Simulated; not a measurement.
# Monolayer T-MgBr2: surface electronic structure, part 2 of 2

How far below the vacuum do the levels of monolayer T-MgBr2 lie, and where along the normal do they sit?

DFT, PBEsol, plane-wave PAW, default files, scalar-relativistic.

So far: Starting point; Relaxation.

### Step 3. Bands by layer

The main run: bands along the zone's path, the projected DOS and the planar potential.

The input, input.yaml:

```yaml
crystal:
  lattice:
    - [3.774119482, 0.0, 0.0]
    - [-1.887059741, 3.2684833483, 0.0]
    - [0.0, 0.0, 18.13]
  atoms:
    - { symbol: Br, position: [0.3333333333, 0.6666666667, 0.5835081877] }
    - { symbol: Mg, position: [0.0, 0.0, 0.5] }
    - { symbol: Br, position: [0.6666666667, 0.3333333333, 0.4164918123] }
kpoints:
  mp_grid: { grid: [12, 12, 1] }
scf:
  occupations: { method: fermi_dirac, width: 0.02 }
  n_extra_bands: 8
hamiltonian:
  xc: pbesol
  pseudopotentials: { kind: paw }
output:
  forces: true
  write_potential: true
  volumetric_format: []
  efg: { contact_densities: true }
  dos:
    projected: true
    de: 0.05
    e_range: [-30, 12]
    method: { smearing: { sigma: 0.12, scheme: gaussian } }
  eigenstates:
    kpoints:
      - [0.33333333, 0.33333333, 0.0]
      - [0.31666667, 0.31666667, 0.0]
      - [0.3, 0.3, 0.0]
      - [0.28333333, 0.28333333, 0.0]
      - [0.26666667, 0.26666667, 0.0]
      - [0.25, 0.25, 0.0]
      # [... 40 more points ...]
      - [0.36666667, 0.26666667, 0.0]
      - [0.35, 0.3, 0.0]
    e_range: [-8.0, 6.0]
    unfold:
      supercell_matrix: [[1, 0, 0], [0, 1, 0], [0, 0, 1]]
      layers:
        axis: 3
        edges: [0.19305, 0.435259, 0.456839, 0.543161, 0.564741, 0.80695]
```

Command:

```sh
$ dft run input.yaml --threads 2 --pin off --max-ram 4096MiB --backend cpu --events-out ev --progress --plain --runs-dir out
```

Numbers of over 12 decimals in the logs are rounded to 6 here.

What it wrote:

```text
[...]
Crystal: 3 atoms, lattice volume = 223.645 Å³
Basis set: ecut = 420 eV, 4393 PW (Γ), exchange–correlation on 54×54×250 points (8 copies of the dense FFT grid, shifted against one another)
Bands: 20, of which v1, the nominal top of the filled ones, is band 12 counted from 1 (11 counted from 0)
Symmetry: 12 space group operations
[...]
k-points: 19 of 144
[...]
SCF iter   1: F=—  HF=-7389.504033 eV  |F-HF|=—  |Δ(HF+E_count)|=         —  Δρ=1.27e-3  dr2=3.81e-3  ethr=1.77e-3  ⟨swp⟩=10.6  Hψ=2813  notcnv=0  defer=3
[...]
SCF iter   7: F=-7389.503597 eV  HF=-7389.503597 eV  |F-HF|=1.24e-10  |Δ(HF+E_count)|=   1.78e-8  Δρ=1.14e-6  dr2=2.80e-9  ethr=4.17e-10  ⟨swp⟩=18.2  Hψ=3189  notcnv=0
SCF 1 converged in 7 iterations: F = -7389.503597 eV  dr2 = 2.80e-9
[...]
NSCF: frozen V_eff on 48 k-points
SCF converged after 7 iterations
Free energy (F): -7389.503597 eV
[...]
Internal energy: -7389.503597 eV  (E = F + TS)
E sigma→0 (E₀):  -7389.503597 eV
Fermi energy:    -1.336965 eV
[...]
--- Forces (eV/Å), atoms counted from 1 ---
  atom   1  Br     0.00000000    -0.00000000     0.03447602
  atom   2  Mg    -0.00000000    -0.00000000     0.00000000
  atom   3  Br     0.00000000     0.00000000    -0.03447602
  max |Σ_I F_I| component: 6.94e-18 eV/Å
--- PAW observables at the nuclei: V_zz in 10²¹ V/m², potentials from the cell's mean, atoms counted from 1 ---
  atom   1  Br V_zz =    -2.317360   η = 0.0000   by run symmetry: allowed
            electrostatic potential = -4898.570101 V   contact ρ = 292711.393169 e/Å³
  atom   2  Mg V_zz =    +0.038166   η = 0.0000   by run symmetry: allowed
            electrostatic potential = -1091.394430 V   contact ρ = 7762.099380 e/Å³
  atom   3  Br V_zz =    -2.317360   η = 0.0000   by run symmetry: allowed
            electrostatic potential = -4898.570101 V   contact ρ = 292711.393169 e/Å³
--- Band table (eV; the first three rows and the last of 19) ---
  k-point 0: bands = [... 8 lower, -4.1103, -4.1103, -3.7830, -3.7830, 1.0828, 2.1923, 3.3094, 3.3221, ... 4 higher]
  k-point 1: bands = [... 8 lower, -4.2315, -4.1834, -4.0267, -3.8085, 1.3718, 2.4989, 3.3903, 3.3978, ... 4 higher]
  k-point 2: bands = [... 8 lower, -4.5840, -4.3606, -4.2624, -3.8905, 1.9824, 3.0237, 3.5399, 3.6711, ... 4 higher]
  k-point 18: bands = [... 8 lower, -6.3072, -5.6906, -4.5477, -4.5477, 2.6134, 4.2033, 4.2033, 5.8502, ... 4 higher]
```

Run time: 7.3 s. Hardware: 2 threads of Arm Neoverse V1, shared host; peak memory 0.49 GiB; 14 s of CPU time.

The column dr2 measures how far the density is from self-consistency, as an energy; F and HF (Harris–Foulkes) agree once it is small.

This step gave:

- free energy: -7389.5036 eV
- Fermi energy: -1.337 eV
- zero of energy: valence-band maximum
- share of occupied states in no projected shell: 0.0118 of the occupied states in the window
- upper vacuum level less the lowest empty level (Kohn–Sham affinity): 2.410 eV

A(k,E), total over k along the path and E. Zero: valence-band maximum.

Ten even steps from '0' (0.01 eV⁻¹) to '9' (4.59 eV⁻¹), each cell a mean:
```
000001223445554333222344430000
333222231132113212321111101223
000000002201220121123211122000
000000000122112100000022100000
000000000001210000000000000000
000000000000000000000000000000
000000000000000000000000000000
000000000000000000000000000000
000000000000000000000000000000
000000000000000000000000000000
000000000000000000000000000000
000000000000000000000000000000
000000001346764322100000000000
333334688899999977666555554333
333465324531112444444455533333
223223343000000022233322345332
443333310000000001310000001344
654333222211111222233322223346
222221000111211100012333333322
000000000000000000000001000000
000000000000000000000000000000
000000000000000000000000000000
```
Columns: k along the path (Å⁻¹) from 0 to 2.63; rows upwards: E (eV) from -5.25 to 7.16.

A(k,E), top over k along the path and E. Zero: valence-band maximum.

Values in eV⁻¹, 12 rows by 16 columns, each cell a mean:
```
0.19 0.20 0.22 0.31 0.38 0.49 0.45 0.50 0.41 0.38 0.31 0.34 0.42 0.28 0.13 0.19
0.03 0.03 0.02 0.03 0.19 0.25 0.26 0.24 0.25 0.17 0.19 0.21 0.21 0.20 0.11 0.03
0.01 0.01 0.01 0.01 0.01 0.07 0.23 0.16 0.02 0.01 0.01 0.02 0.02 0.01 0.01 0.01
0.00 0.00 0.00 0.01 0.01 0.01 0.01 0.01 0.01 0.01 0.01 0.01 0.01 0.01 0.00 0.00
0.00 0.00 0.01 0.01 0.01 0.01 0.01 0.01 0.01 0.01 0.01 0.01 0.01 0.01 0.00 0.00
0.01 0.01 0.01 0.01 0.01 0.02 0.02 0.02 0.02 0.01 0.01 0.01 0.01 0.01 0.01 0.01
0.02 0.03 0.03 0.05 0.11 0.28 0.51 0.39 0.21 0.11 0.06 0.05 0.04 0.03 0.03 0.02
0.54 0.54 0.72 0.86 0.99 1.19 1.01 1.12 1.10 0.89 0.82 0.77 0.72 0.62 0.56 0.54
0.38 0.50 0.45 0.49 0.43 0.09 0.04 0.05 0.23 0.46 0.36 0.39 0.43 0.52 0.53 0.38
0.73 0.58 0.49 0.33 0.23 0.21 0.20 0.20 0.22 0.29 0.45 0.32 0.28 0.30 0.42 0.72
0.06 0.08 0.05 0.03 0.03 0.03 0.04 0.04 0.03 0.03 0.06 0.22 0.27 0.26 0.19 0.07
0.01 0.01 0.01 0.01 0.01 0.01 0.01 0.01 0.01 0.01 0.01 0.01 0.01 0.01 0.01 0.01
```
Columns: k along the path (Å⁻¹) from 0 to 2.63; rows upwards: E (eV) from -5.25 to 7.16.

A(k,E), middle over k along the path and E. Zero: valence-band maximum.

Values in eV⁻¹, 12 rows by 16 columns, each cell a mean:
```
0.38 0.39 0.39 0.38 0.21 0.19 0.10 0.16 0.21 0.32 0.30 0.37 0.47 0.32 0.23 0.38
0.06 0.05 0.03 0.03 0.17 0.19 0.16 0.17 0.22 0.19 0.29 0.33 0.33 0.34 0.20 0.06
0.01 0.01 0.01 0.01 0.01 0.06 0.19 0.13 0.02 0.01 0.01 0.02 0.03 0.02 0.01 0.01
0.00 0.00 0.00 0.00 0.00 0.01 0.01 0.01 0.00 0.00 0.01 0.01 0.01 0.01 0.00 0.00
0.00 0.00 0.00 0.00 0.00 0.00 0.01 0.00 0.00 0.00 0.00 0.00 0.01 0.00 0.00 0.00
0.01 0.01 0.01 0.01 0.01 0.01 0.01 0.01 0.01 0.01 0.01 0.01 0.01 0.01 0.01 0.01
0.02 0.02 0.02 0.02 0.04 0.08 0.14 0.11 0.06 0.04 0.02 0.02 0.02 0.02 0.02 0.02
0.34 0.32 0.33 0.35 0.40 0.50 0.44 0.48 0.45 0.39 0.38 0.38 0.36 0.31 0.32 0.34
0.14 0.26 0.30 0.29 0.23 0.05 0.02 0.03 0.13 0.23 0.20 0.26 0.30 0.36 0.31 0.14
0.56 0.44 0.38 0.35 0.33 0.32 0.31 0.31 0.32 0.35 0.39 0.23 0.19 0.20 0.30 0.55
0.05 0.07 0.05 0.03 0.03 0.05 0.06 0.05 0.04 0.03 0.06 0.19 0.21 0.20 0.15 0.05
0.01 0.01 0.01 0.01 0.01 0.01 0.01 0.01 0.01 0.01 0.01 0.01 0.01 0.01 0.01 0.01
```
Columns: k along the path (Å⁻¹) from 0 to 2.63; rows upwards: E (eV) from -5.25 to 7.16.

Peaks of A(k,E) at the labelled points: for each region the eleven nearest the zero at most, each over 6 % of that point's highest, and the highest may be left out; weight and spread sum the levels within three half widths or 0.3 eV, so near peaks share levels. Peaks of the spectral function, the first 40 of 62 rows:

```tsv
point	weight on	E (eV)	A (1/eV)	weight near the peak	rms spread of levels (eV)
K	total	-3.03	3.446	1	0
K	total	-2.53	6.526	2	0
K	total	-1.91	3.411	1	0
K	total	-0.77	6.365	2	0
K	total	6.41	3.182	1	0
K	top	-3.03	0.985	0.285	0
K	top	-2.53	1.902	0.581	0
K	top	-1.91	1.22	0.363	0
K	top	-0.77	2.002	0.629	0
K	top	6.41	0.717	0.225	0
K	middle	-3.03	0.754	0.218	0
K	middle	-2.53	1.545	0.478	0
K	middle	-1.91	0.316	0.082	0
K	middle	-0.77	1.294	0.407	0
K	middle	6.41	1.482	0.466	0
Γ	total	-3.07	3.205	1	0
Γ	total	-0.63	3.927	1	0
Γ	total	-0.33	7.17	2	0
Γ	total	0.01	6.95	2	0
Γ	total	4.87	3.231	1	0
Γ	total	5.97	3.243	1	0
Γ	total	7.11	6.371	2	0.006
Γ	top	-3.07	0.802	0.25	0
Γ	top	-0.63	1.2	0.297	0
Γ	top	-0.33	2.434	0.68	0
Γ	top	0.01	2.487	0.72	0
Γ	top	4.87	0.908	0.281	0
Γ	top	5.97	0.969	0.3	0
Γ	top	7.11	1.755	0.55	0.006
Γ	middle	-3.07	1.266	0.397	0
Γ	middle	-0.63	0.77	0.215	0
Γ	middle	-0.33	0.912	0.252	0
Γ	middle	0.01	0.664	0.183	0
Γ	middle	4.87	0.774	0.241	0
Γ	middle	5.97	0.613	0.191	0
Γ	middle	7.11	0.285	0.087	0.006
M	total	-3.53	3.3	1	0
M	total	-2.97	3.311	1	0
M	total	-1.33	3.98	2	0.1
M	total	-1.15	4.078	2	0.1
```

The DOS has structure finer than the step of the table below, so its rows give means over 1 eV, whole bins alone (the curve runs from -15.6 to 8.82 eV). Peaks (eV: height): total -13.1: 8.93, -3.0: 4.80, -0.6: 8.85, 7.4: 5.43; Br 4p -3.0: 3.89, -1.4: 4.44, -0.6: 8.76; Br 4s -13.1: 8.78; Mg 3s -13.6: 0.340, -3.1: 0.628, 6.2: 1.45; Mg 3p* 7.4: 5.17, 7.8: 3.10, 8.1: 3.40, 8.5: 3.98.

* holds the states left over by the projection beside any projected weight of its own. The DOS by E, zero at the valence-band maximum; means over each step; values in states/eV/cell:

```tsv
E (eV)	total	Br 4p	Br 4s	Mg 3s	Mg 3p*
-15	0	0	0	0	0
-14	0.455	0.00313	0.353	0.0985	8.2e-6
-13	3.54	0.0183	3.41	0.110	9.0e-5
-12	0	0	0	0	0
-11	0	0	0	0	0
-10	0	0	0	0	0
-9	0	0	0	0	0
-8	0	0	0	0	0
-7	0	0	0	0	0
-6	0	0	0	0	0
-5	0	0	0	0	0
-4	0.114	0.0886	0.00143	0.0227	8.0e-4
-3	3.00	2.53	0.0879	0.339	0.0428
-2	1.96	1.89	0.00356	0.0130	0.0531
-1	5.00	4.91	0.00806	0.0141	0.0749
0	1.92	1.90	0.00128	0.00146	0.0178
1	0	0	0	0	0
2	0	0	0	0	0
3	0	0	0	0	0
4	0	0	0	0	0
5	0.173	0.0294	0.0199	0.0940	0.0296
6	1.78	0.330	0.0778	0.896	0.482
7	2.91	0.0889	0.0158	0.157	2.65
8	3.02	0.0549	0.00462	0.0382	2.92
```

This run's widths, added to any smearing of the DOS itself: Gaussian 0.6 eV, Lorentzian 0.2 eV plus 0.08 an eV of depth. The intensity by binding energy, zero at the valence-band maximum; values in % of the maximum within 13 eV:

```tsv
binding energy (eV)	21.2 eV	150 eV	900 eV	1486.7 eV	9251.7 eV
-1	2.75	2.91	2.86	2.87	2.28
0	37.2	37.3	37.2	37.3	27.4
1	83.3	83.6	83.5	83.5	61.4
2	40.0	41.0	40.5	40.5	30.3
3	42.1	47.6	44.9	45.1	36.3
4	6.98	8.25	7.64	7.68	6.41
5	1.59	2.15	1.95	2.00	2.03
6	0.775	1.37	1.18	1.24	1.58
7	0.471	1.23	0.994	1.07	1.67
8	0.320	1.37	1.05	1.16	2.09
9	0.232	1.83	1.35	1.51	3.01
10	0.177	2.92	2.10	2.38	5.02
11	0.139	5.93	4.20	4.80	10.5
12	-	18.2	12.8	14.7	32.6
13	-	56.8	39.9	45.8	101
14	-	28.3	19.8	22.6	50.0
15	-	8.04	5.63	6.45	14.2
```

Maxima picked by a test of local sharpness, so broad peaks and shoulders can be missing; peaks within 0.45 eV of a curve's cut are left out. Valence peaks, by row:

```tsv
photon energy (eV)	binding energy (eV)	height (% of the maximum within 13 eV)	main shell	its share (%)
21.2	2.854	43.96	Br 4p	99.58
21.2	0.654	100	Br 4p	99.98
150	13.15	58.2	Br 4s	97.95
150	2.854	48.94	Br 4p	88.68
150	0.654	100	Br 4p	99.1
900	13.15	40.82	Br 4s	98.46
900	2.854	46.55	Br 4p	93.71
900	0.654	100	Br 4p	99.62
1487	13.15	46.85	Br 4s	98.74
1487	2.854	46.7	Br 4p	93.39
1487	0.654	100	Br 4p	99.59
9252	13.15	103.9	Br 4s	99.58
9252	2.854	37.3	Br 4p	85.25
9252	0.654	73.4	Br 4p	98.92
```

From the valence-band maximum. The planar mean, electrostatic potential by z:

```tsv
z (Å)	planar mean, electrostatic potential (eV)
0.0	7.28
0.5	7.28
1.0	7.28
1.5	7.28
2.0	7.28
2.5	7.28
3.0	7.28
3.5	7.28
4.0	7.27
4.5	7.27
5.0	7.26
5.5	7.21
6.0	6.96
6.5	5.71
7.0	-0.772
7.5	-7.31
8.0	-4.74
8.5	-1.20
9.0	-5.53
9.5	-2.28
10.0	-3.00
10.5	-7.47
11.0	-3.23
11.5	4.88
12.0	6.79
12.5	7.18
13.0	7.26
13.5	7.27
14.0	7.27
14.5	7.28
15.0	7.28
15.5	7.28
16.0	7.28
16.5	7.28
17.0	7.28
17.5	7.28
```

Shapes are the site's partial DOS without matrix elements, which overweights lines from ligand s bands. Table of intensity by emission energy less the core level's binding energy, zero at the valence-band maximum; read off at these points; values in % of the unpolarised maximum:

```tsv
emission energy less the core level's binding energy (eV)	Br K-beta valence	Br K-beta valence, E along x	Br K-beta valence, E along y	Br K-beta valence, E along z	Br L3-N1	Mg L2,3
-15.50	1.31	1.29	1.29	1.35	20.3	3.18
-15.00	1.43	1.41	1.41	1.48	30.0	5.67
-14.50	1.56	1.53	1.53	1.63	46.1	11.7
-14.00	1.71	1.67	1.67	1.79	69.7	23.1
-13.50	1.87	1.82	1.82	1.95	93.2	31.5
-13.00	2.02	1.98	1.98	2.10	98.8	25.0
-12.50	2.17	2.14	2.14	2.24	80.6	13.2
-12.00	2.34	2.32	2.32	2.38	54.8	6.35
-11.50	2.54	2.53	2.53	2.56	35.4	3.49
-11.00	2.79	2.79	2.79	2.78	23.4	2.21
-10.50	3.08	3.09	3.09	3.06	16.3	1.55
-10.00	3.44	3.47	3.47	3.40	11.9	1.17
-9.50	3.88	3.91	3.91	3.82	9.08	0.934
-9.00	4.42	4.46	4.46	4.33	7.13	0.786
-8.50	5.09	5.14	5.14	4.97	5.74	0.695
-8.00	5.92	6.00	6.00	5.76	4.74	0.646
-7.50	6.98	7.09	7.09	6.77	3.99	0.635
-7.00	8.37	8.51	8.51	8.08	3.42	0.663
-6.50	10.2	10.4	10.4	9.82	2.99	0.743
-6.00	12.7	13.0	13.0	12.2	2.67	0.907
-5.50	16.3	16.7	16.7	15.5	2.46	1.24
-5.00	21.4	22.0	22.0	20.3	2.38	1.99
-4.50	28.9	29.7	29.7	27.2	2.52	4.63
-4.00	39.2	40.3	40.3	36.9	3.10	20.5
-3.50	51.8	53.2	53.2	49.2	4.16	73.3
-3.00	64.9	66.3	66.3	62.0	4.78	95.1
-2.50	76.6	77.9	77.9	74.1	3.97	39.5
-2.00	87.3	87.9	87.9	86.1	2.78	11.4
-1.50	96.4	95.7	95.7	97.8	2.10	7.61
-1.08	100.0	98.0	98.0	104	1.78	6.26
-1.00	99.9	97.7	97.7	104	1.73	5.91
-0.50	93.1	90.3	90.3	98.7	1.42	3.29
0.00	76.2	74.0	74.0	80.8	1.14	1.31
0.50	56.4	55.0	55.0	59.3	0.935	0.567
1.00	40.0	39.1	39.1	41.7	0.805	0.393
```

The spectra weight each projected shell by its atomic cross section (Dirac–Hartree–Slater) and angular factor, for linear light with the analyser at 54.7° from the polarisation. Broadening, on top of any smearing of the DOS itself: a Gaussian of 0.6 eV and a Lorentzian of 0.2 eV plus 0.08 times the binding energy (full widths), Fermi edge at 300 K. Each atom is damped by exp[−depth/(λ cos θ)], θ = 0° from the normal, λ from the universal curve. Curves are cut 10 eV under the photon energy, above any shell that the free atom's threshold puts out of reach, or at the lower edge of the window: 11.2 eV at 21.2 eV, 15.6 eV at 150 eV, 15.6 eV at 900 eV, 15.6 eV at 1486.7 eV and 15.6 eV at 9251.7 eV. A star in tables and legends marks shells that hold the states left over by the projection (1.2 % of the filled ones), a stand-in for orbitals that the files don't project on. Dipole terms alone, which is rough above 3 keV; no background, satellites or final-state effects.

How the area divides among the shells (%):

```tsv
shell	21.2 eV	150 eV	900 eV	1486.7 eV	9251.7 eV
Br 4s	0.0	36.7	29.4	32.4	59.5
Br 4p	99.8	61.1	69.7	66.9	40.0
Mg 3s	0.1	1.9	0.8	0.7	0.4
```

Cross sections used, in Mb an electron:

```tsv
shell	21.2 eV	150 eV	900 eV	1486.7 eV	9251.7 eV
Br 4s	-	0.046	0.0031	0.0013	2.9e-5
Br 4p	3.2	0.026	0.0024	8.7e-4	6.5e-6
Mg 3s	0.12	0.016	5.7e-4	1.8e-4	1.4e-6
```

Regions along c: top from 10.2 to 14.6 Å, middle from 8.3 to 9.8 Å.

States with weight above 0.08 nearest the zero at K of the zone, within the window kept, -3.5 to 7.2 eV (levels that the program groups as degenerate share a row):

```tsv
E (eV)	weight, total	weight, top	weight, middle
-3.04	1.00	0.28	0.22
-2.52	2.00	0.58	0.48
-1.91	1.00	0.36	0.08
-0.77	2.00	0.63	0.41
6.40	1.00	0.23	0.47
```

States with weight above 0.08 nearest the zero at Γ of the zone, within the window kept, -3.5 to 7.2 eV (levels that the program groups as degenerate share a row):

```tsv
E (eV)	weight, total	weight, top	weight, middle
-3.07	1.00	0.25	0.40
-0.64	1.00	0.30	0.21
-0.33	2.00	0.68	0.25
0.00	2.00	0.72	0.18
4.87	1.00	0.28	0.24
5.97	1.00	0.30	0.19
7.09	1.00	0.21	0.03
7.11	1.00	0.34	0.06
```

States with weight above 0.08 nearest the zero at M of the zone, within the window kept, -3.5 to 7.2 eV (levels that the program groups as degenerate share a row):

```tsv
E (eV)	weight, total	weight, top	weight, middle
-3.54	1.00	0.28	0.23
-2.98	1.00	0.31	0.20
-1.34	1.00	0.30	0.25
-1.14	1.00	0.32	0.16
-0.71	1.00	0.29	0.24
-0.48	1.00	0.37	0.08
5.44	1.00	0.23	0.38
6.67	1.00	0.27	0.27
7.11	1.00	0.27	0.34
```

The largest force component on a free atom is 0.034 eV/Å, a little over the usual target of 0.03 eV/Å.

### Step 4. Constant-energy maps

Analysers record intensity over the zone at fixed energy, so the same weights are taken on a square grid of wave vectors.

input.yaml, the sections that differ from step 3:

```yaml
output:
  forces: true
  write_potential: true
  volumetric_format: []
  eigenstates:
    kpoints:
      - [0.290609, -0.2596551, 0.0]
      - [0.3615481, -0.2951247, 0.0]
      - [0.4324872, -0.3305942, 0.0]
      - [-0.4965737, -0.3660638, 0.0]
      - [-0.4256346, -0.4015333, 0.0]
      - [-0.3546955, -0.4370029, 0.0]
      # [... 113 more points ...]
      - [-0.0709391, 0.0354695, 0.0]
      - [0.0, 0.0, 0.0]
    e_range: [-3.0, 1.5]
    unfold:
      supercell_matrix: [[1, 0, 0], [0, 1, 0], [0, 0, 1]]
      layers:
        axis: 3
        edges: [0.19305, 0.435259, 0.456839, 0.543161, 0.564741, 0.80695]
# crystal, kpoints, scf, hamiltonian: as in step 3
```

What it wrote:

```text
[...]
Crystal: 3 atoms, lattice volume = 223.645 Å³
Basis set: ecut = 420 eV, 4393 PW (Γ), exchange–correlation on 54×54×250 points (8 copies of the dense FFT grid, shifted against one another)
Bands: 20, of which v1, the nominal top of the filled ones, is band 12 counted from 1 (11 counted from 0)
Symmetry: 12 space group operations
[...]
k-points: 19 of 144
[...]
SCF iter   1: F=—  HF=-7389.504033 eV  |F-HF|=—  |Δ(HF+E_count)|=         —  Δρ=1.27e-3  dr2=3.81e-3  ethr=1.77e-3  ⟨swp⟩=10.6  Hψ=2813  notcnv=0  defer=3
[...]
SCF iter   7: F=-7389.503597 eV  HF=-7389.503597 eV  |F-HF|=1.24e-10  |Δ(HF+E_count)|=   1.78e-8  Δρ=1.14e-6  dr2=2.80e-9  ethr=4.17e-10  ⟨swp⟩=18.2  Hψ=3189  notcnv=0
SCF 1 converged in 7 iterations: F = -7389.503597 eV  dr2 = 2.80e-9
[...]
SCF converged after 7 iterations
Free energy (F): -7389.503597 eV
[...]
Internal energy: -7389.503597 eV  (E = F + TS)
E sigma→0 (E₀):  -7389.503597 eV
Fermi energy:    -1.336965 eV
[...]
--- Forces (eV/Å), atoms counted from 1 ---
  atom   1  Br     0.00000000    -0.00000000     0.03447602
  atom   2  Mg    -0.00000000    -0.00000000     0.00000000
  atom   3  Br     0.00000000     0.00000000    -0.03447602
  max |Σ_I F_I| component: 6.94e-18 eV/Å
--- Band table (eV; the first three rows and the last of 19) ---
  k-point 0: bands = [... 8 lower, -4.1103, -4.1103, -3.7830, -3.7830, 1.0828, 2.1923, 3.3094, 3.3221, ... 4 higher]
  k-point 1: bands = [... 8 lower, -4.2315, -4.1834, -4.0267, -3.8085, 1.3718, 2.4989, 3.3903, 3.3978, ... 4 higher]
  k-point 2: bands = [... 8 lower, -4.5840, -4.3606, -4.2624, -3.8905, 1.9824, 3.0237, 3.5399, 3.6711, ... 4 higher]
  k-point 18: bands = [... 8 lower, -6.3072, -5.6906, -4.5477, -4.5477, 2.6134, 4.2033, 4.2033, 5.8502, ... 4 higher]
```

Elapsed: 13 s, on 2 threads; peak memory 0.56 GiB; 25 s of CPU time.

### Step 5. Summary of results

* ionisation potential: 7.28 eV
* electron affinity (Kohn–Sham): 2.41 eV

**Reading.** The valence top of monolayer T-MgBr2 lies 7.28 eV below the vacuum and the lowest empty level 2.41 eV. The gap on the path is direct at Γ. At 21.2 eV the valence spectrum has its highest listed peaks within 10.8 eV at 0.7 eV (Br 4p) and 2.9 eV (Br 4p). At 1486.7 eV the valence spectrum has its highest listed peaks within 13 eV at 0.7 eV (Br 4p) and 2.9 eV (Br 4p). The shell named is the one with most of the intensity, cross sections included, not always the one with most states there. In the main run, from 1486.7 eV towards hard X-rays the Br 4s share grows by 27 points, as its cross section falls more slowly with photon energy than those of the shells it gains on. The affinity uses the Kohn–Sham gap, which is too small, so the true affinity is lower and the true ionisation potential usually higher.

[Logs are printed without paths, hosts, clocks, repeated set-up lines and the standing remarks that a program may print on its own settings, such as how far it seeks lower states.]

[Hosts, paths, dates, database ids (printed as entryN), source tags and the programs' standing remarks are cut or masked in the printed files.]

[Maps of the electrostatic potential energy from the program leave out the sawtooth potential of an applied field or a dipole correction, so their vacuum need not be flat; work functions include it.]
